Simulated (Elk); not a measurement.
# How the basis cutoff moves the magnetism of Fe3Ge, part 2 of 2

Two starts of Fe3Ge are run at each rung of the basis cutoff. Which rung is enough?

Elk 11.2.3 (patched build); PBE; all-electron APW+lo, Dirac cores, scalar-relativistic bands.

So far, largest spin moment in the muffin-tin sphere (μB): step 2 (rung 1 (rgkmax 4.5), start ferro +++) 1.54; step 3 (rung 1 (rgkmax 4.5), start ferri ++-) 1.64; step 4 (rung 2 (rgkmax 5.5), start ferro +++) 2.17; step 5 (rung 2 (rgkmax 5.5), start ferri ++-) 1.99.

### Step 6. Rung 3 (rgkmax 6.5), start ferro +++

Contents of elk.in:

```
tasks
  0

xctype
  20

rgkmax
  6.5

nempty
  3

swidth
  0.003

reducebf
  0.5

epsengy
  1e-05

maxscl
  100

lmaxi
  2

nrmtscf
  0.5

gmaxvr
  12.0

spinpol
  .true.

sppath
  './'

avec
  6.91734346185 0.00000000000 0.00000000000
  0.00000000000 6.91734346185 0.00000000000
  0.00000000000 0.00000000000 6.91734346185

atoms
  2
  'Fe.in'
  3
  0.0000000000 0.5000000000 0.5000000000   0.000000 0.000000 -0.084000
  0.5000000000 0.5000000000 0.0000000000   0.000000 0.000000 -0.084000
  0.5000000000 0.0000000000 0.5000000000   0.000000 0.000000 -0.084000
  'Ge.in'
  1
  0.0000000000 0.0000000000 0.0000000000   0.000000 0.000000 0.000000

ngridk
  8 8 8
```

Launch:

```console
OMP_NUM_THREADS=2 elk
```

Numbers of over 12 decimals in the logs are rounded to 6 here.

Output:

```text
Warning(init1): few empty states an atom for a second variation :    3.000000000
 they are its basis, with spin, DFT+U, afieldc (12 by default), in Hartree-Fock and RDMFT; 30 and more for pressures
Warning(gndstate): core states of species 2 leak from the muffin-tin :   0.2531051760E-03

--- INFO.OUT ---
┌─────────────────────────┐
│ Elk code version 11.2.3 │
└─────────────────────────┘

All units are atomic (Hartree, Bohr, etc.)

┌─────────────────────────────────────────────────┐
│ Ground-state run starting from atomic densities │
[...]
error                       :   0.1151327006E-02

Moments :
 interstitial                :   0.1148104524E-01
 muffin-tins
  species : 1 (Fe)
   atom 1                    :    2.179708783
   atom 2                    :    2.179708783
   atom 3                    :    2.179708783
  species : 2 (Ge)
   atom 1                    :  -0.1308373127
 total in muffin-tins        :    6.408289037
 total moment                :    6.419770083

┌──────────────────────────────┐
│ Self-consistent loop stopped │
└──────────────────────────────┘

Warning : core states of species 2 leak from the muffin-tin :   0.2531051760E-03

Wrote STATE.OUT

[key lines of the parts left out:]
total energy                :     -5917.4873582365
```

It took 65 s on 2 threads of Intel Xeon Platinum 8488C (Sapphire Rapids), shared host; peak memory 0.1 GiB; 2.1 min of CPU time.

Numbers from this step:

```yaml
magnetization: 6.420 μB
final_state: ferromagnetic
largest_moment: 2.180 μB
```

The largest moment moves by +0.01 μB from rung 2, at 1.1 times its CPU time.

### Step 7. Rung 3 (rgkmax 6.5), start ferri ++-

elk.in, as its differences from that of step 6:

```diff
@@ -50,3 +50,3 @@
   0.5000000000 0.5000000000 0.0000000000   0.000000 0.000000 -0.084000
-  0.5000000000 0.0000000000 0.5000000000   0.000000 0.000000 -0.084000
+  0.5000000000 0.0000000000 0.5000000000   0.000000 0.000000 0.084000
   'Ge.in'
```

Launch:

```console
OMP_NUM_THREADS=2 elk
```

Output:

```text
Warning(init1): few empty states an atom for a second variation :    3.000000000
 they are its basis, with spin, DFT+U, afieldc (12 by default), in Hartree-Fock and RDMFT; 30 and more for pressures
Warning(gndstate): core states of species 2 leak from the muffin-tin :   0.2532592280E-03

--- INFO.OUT ---
┌─────────────────────────┐
│ Elk code version 11.2.3 │
└─────────────────────────┘

All units are atomic (Hartree, Bohr, etc.)

┌─────────────────────────────────────────────────┐
│ Ground-state run starting from atomic densities │
[...]
error                       :   0.1105165444E-02

Moments :
 interstitial                :   0.1479762138E-01
 muffin-tins
  species : 1 (Fe)
   atom 1                    :    2.169624847
   atom 2                    :    2.169624847
   atom 3                    :   -1.041079506
  species : 2 (Ge)
   atom 1                    :  -0.4214972203E-01
 total in muffin-tins        :    3.256020467
 total moment                :    3.270818088

┌──────────────────────────────┐
│ Self-consistent loop stopped │
└──────────────────────────────┘

Warning : core states of species 2 leak from the muffin-tin :   0.2532592280E-03

Wrote STATE.OUT

[key lines of the parts left out:]
total energy                :     -5917.4658473761
```

It took 4.1 min on 2 threads; peak memory 0.11 GiB.

Read from the output:

```
magnetization  : 3.271 μB
final state    : ferrimagnetic
largest moment : 2.170 μB
```

This start lies +195.1 meV a seeded atom from the first, a change of +24.2 meV since rung 2; its largest moment is 2.17 μB.

### Step 8. Rung 4 (rgkmax 7.5), start ferro +++

elk.in, as its differences from that of step 7:

```diff
@@ -7,3 +7,3 @@
 rgkmax
-  6.5
+  7.5
 
@@ -31,3 +31,3 @@
 gmaxvr
-  12.0
+  14.0
 
@@ -50,3 +50,3 @@
   0.5000000000 0.5000000000 0.0000000000   0.000000 0.000000 -0.084000
-  0.5000000000 0.0000000000 0.5000000000   0.000000 0.000000 0.084000
+  0.5000000000 0.0000000000 0.5000000000   0.000000 0.000000 -0.084000
   'Ge.in'
```

Launch:

```console
OMP_NUM_THREADS=2 elk
```

Output:

```text
Warning(init1): few empty states an atom for a second variation :    3.000000000
 they are its basis, with spin, DFT+U, afieldc (12 by default), in Hartree-Fock and RDMFT; 30 and more for pressures
Warning(gndstate): core states of species 2 leak from the muffin-tin :   0.2525901171E-03

--- INFO.OUT ---
┌─────────────────────────┐
│ Elk code version 11.2.3 │
└─────────────────────────┘

All units are atomic (Hartree, Bohr, etc.)

┌─────────────────────────────────────────────────┐
│ Ground-state run starting from atomic densities │
[...]
error                       :   0.1175694589E-02

Moments :
 interstitial                :   0.2987263430E-02
 muffin-tins
  species : 1 (Fe)
   atom 1                    :    2.180111290
   atom 2                    :    2.180111290
   atom 3                    :    2.180111290
  species : 2 (Ge)
   atom 1                    :  -0.1328824281
 total in muffin-tins        :    6.407451441
 total moment                :    6.410438705

┌──────────────────────────────┐
│ Self-consistent loop stopped │
└──────────────────────────────┘

Warning : core states of species 2 leak from the muffin-tin :   0.2525901171E-03

Wrote STATE.OUT

[key lines of the parts left out:]
total energy                :     -5917.5180284402
```

Wall time 50 s (2 threads); peak memory 0.11 GiB; 96 s of CPU time.

This step gave:

| Property | Result |
| --- | --- |
| magnetization | 6.410 μB |
| final state | ferromagnetic |
| largest moment | 2.180 μB |

The largest moment is that of rung 3, at 0.76 times its CPU time.

### Step 9. Rung 4 (rgkmax 7.5), start ferri ++-

elk.in, as its differences from that of step 8:

```diff
@@ -50,3 +50,3 @@
   0.5000000000 0.5000000000 0.0000000000   0.000000 0.000000 -0.084000
-  0.5000000000 0.0000000000 0.5000000000   0.000000 0.000000 -0.084000
+  0.5000000000 0.0000000000 0.5000000000   0.000000 0.000000 0.084000
   'Ge.in'
```

Launch:

```console
OMP_NUM_THREADS=2 elk
```

Output:

```text
Warning(init1): few empty states an atom for a second variation :    3.000000000
 they are its basis, with spin, DFT+U, afieldc (12 by default), in Hartree-Fock and RDMFT; 30 and more for pressures
Warning(gndstate): core states of species 2 leak from the muffin-tin :   0.2527309838E-03

--- INFO.OUT ---
┌─────────────────────────┐
│ Elk code version 11.2.3 │
└─────────────────────────┘

All units are atomic (Hartree, Bohr, etc.)

┌─────────────────────────────────────────────────┐
│ Ground-state run starting from atomic densities │
[...]
error                       :   0.1100180955E-02

Moments :
 interstitial                :   0.1045402236E-01
 muffin-tins
  species : 1 (Fe)
   atom 1                    :    2.169730772
   atom 2                    :    2.169730772
   atom 3                    :   -1.033073103
  species : 2 (Ge)
   atom 1                    :  -0.4360121498E-01
 total in muffin-tins        :    3.262787226
 total moment                :    3.273241248

┌──────────────────────────────┐
│ Self-consistent loop stopped │
└──────────────────────────────┘

Warning : core states of species 2 leak from the muffin-tin :   0.2527309838E-03

Wrote STATE.OUT

[key lines of the parts left out:]
total energy                :     -5917.4966241759
```

Elapsed: 4.4 min, on 2 threads; peak memory 0.12 GiB.

Read from the output:

* magnetization: 3.273 μB
* final state: ferrimagnetic
* largest moment: 2.170 μB

This start lies +194.1 meV a seeded atom from the first, a change of -1.0 meV since rung 3; its largest moment is 2.17 μB.

### Step 10. Rung 5 (rgkmax 8.5), start ferro +++

elk.in, as its differences from that of step 9:

```diff
@@ -7,3 +7,3 @@
 rgkmax
-  7.5
+  8.5
 
@@ -31,3 +31,3 @@
 gmaxvr
-  14.0
+  16.0
 
@@ -50,3 +50,3 @@
   0.5000000000 0.5000000000 0.0000000000   0.000000 0.000000 -0.084000
-  0.5000000000 0.0000000000 0.5000000000   0.000000 0.000000 0.084000
+  0.5000000000 0.0000000000 0.5000000000   0.000000 0.000000 -0.084000
   'Ge.in'
```

Launch:

```console
OMP_NUM_THREADS=2 elk
```

Output:

```text
Warning(init1): few empty states an atom for a second variation :    3.000000000
 they are its basis, with spin, DFT+U, afieldc (12 by default), in Hartree-Fock and RDMFT; 30 and more for pressures
Warning(gndstate): core states of species 2 leak from the muffin-tin :   0.2524793543E-03

--- INFO.OUT ---
┌─────────────────────────┐
│ Elk code version 11.2.3 │
└─────────────────────────┘

All units are atomic (Hartree, Bohr, etc.)

┌─────────────────────────────────────────────────┐
│ Ground-state run starting from atomic densities │
[...]
error                       :   0.1058287014E-02

Moments :
 interstitial                :  -0.1426624696E-02
 muffin-tins
  species : 1 (Fe)
   atom 1                    :    2.182198561
   atom 2                    :    2.182198561
   atom 3                    :    2.182198561
  species : 2 (Ge)
   atom 1                    :  -0.1336981808
 total in muffin-tins        :    6.412897503
 total moment                :    6.411470879

┌──────────────────────────────┐
│ Self-consistent loop stopped │
└──────────────────────────────┘

Warning : core states of species 2 leak from the muffin-tin :   0.2524793543E-03

Wrote STATE.OUT

[key lines of the parts left out:]
total energy                :     -5917.5252275755
```

Run time: 51 s. Hardware: 2 threads; peak memory 0.12 GiB.

This step gave:

```yaml
magnetization: 6.411 μB
final_state: ferromagnetic
largest_moment: 2.182 μB
```

The largest moment is that of rung 4, at 1.0 times its CPU time.

### Step 11. Rung 5 (rgkmax 8.5), start ferri ++-

elk.in, as its differences from that of step 10:

```diff
@@ -50,3 +50,3 @@
   0.5000000000 0.5000000000 0.0000000000   0.000000 0.000000 -0.084000
-  0.5000000000 0.0000000000 0.5000000000   0.000000 0.000000 -0.084000
+  0.5000000000 0.0000000000 0.5000000000   0.000000 0.000000 0.084000
   'Ge.in'
```

Launch:

```console
OMP_NUM_THREADS=2 elk
```

Output:

```text
Warning(init1): few empty states an atom for a second variation :    3.000000000
 they are its basis, with spin, DFT+U, afieldc (12 by default), in Hartree-Fock and RDMFT; 30 and more for pressures
Warning(gndstate): core states of species 2 leak from the muffin-tin :   0.2526170067E-03

--- INFO.OUT ---
┌─────────────────────────┐
│ Elk code version 11.2.3 │
└─────────────────────────┘

All units are atomic (Hartree, Bohr, etc.)

┌─────────────────────────────────────────────────┐
│ Ground-state run starting from atomic densities │
[...]
error                       :   0.9271626570E-03

Moments :
 interstitial                :   0.8328052115E-02
 muffin-tins
  species : 1 (Fe)
   atom 1                    :    2.170061753
   atom 2                    :    2.170061753
   atom 3                    :   -1.033600816
  species : 2 (Ge)
   atom 1                    :  -0.4396291521E-01
 total in muffin-tins        :    3.262559774
 total moment                :    3.270887826

┌──────────────────────────────┐
│ Self-consistent loop stopped │
└──────────────────────────────┘

Warning : core states of species 2 leak from the muffin-tin :   0.2526170067E-03

Wrote STATE.OUT

[key lines of the parts left out:]
total energy                :     -5917.5037925842
```

The job ended after 4.1 min (2 threads; peak memory 0.14 GiB; 8 min of CPU time).

Read from the output:

```yaml
magnetization: 3.271 μB
final_state: ferrimagnetic
largest_moment: 2.170 μB
```

This start lies +194.4 meV a seeded atom from the first, a change of +0.3 meV since rung 4; its largest moment is 2.17 μB.

### Step 12. The rungs together

Ladder, by row:

```csv
rung,rgkmax,state from the first start,state from the second start,second less first (meV a seeded atom),"moment, first (μB)","moment, second (μB)",CPU time (s)
1,4.5,ferromagnetic,ferrimagnetic,106.9,1.536,1.638,517.4
2,5.5,ferromagnetic,ferrimagnetic,170.9,2.17,1.988,511.5
3,6.5,ferromagnetic,ferrimagnetic,195.1,2.18,2.17,611.4
4,7.5,ferromagnetic,ferrimagnetic,194.1,2.18,2.17,611.6
5,8.5,ferromagnetic,ferrimagnetic,194.4,2.182,2.17,576.4
```

### Step 13. Outcome

- range of the moment in the table, first start: 1.54 to 2.18 μB
- range of CPU time: 8.5 min to 10 min
- range of the energy difference: 107 to 195 meV a seeded atom
- first rung from which all stay within 9.7 meV of the last: 3

In words: From rung 3 on the result stays within 0.69 meV of the last rung, inside the margin of 9.7 meV set for it, at 106 % of the last rung's cost. The first start ends lower on every rung of the table; whether functional and cell give the true order is another question.

[Logs and program files are shortened in this print: banners, set-up blocks, solver, clock and traceback lines can be left out without a mark of their own.]

[Logs are printed without paths, hosts, clocks, repeated set-up lines and the standing remarks that a program may print on its own settings, such as how far it seeks lower states.]

[Hosts, paths, dates, database ids (printed as entryN), source tags and the programs' standing remarks are cut or masked in the printed files.]

[Where a cell is said to come from a database of computed structures, the database is the Materials Project.]
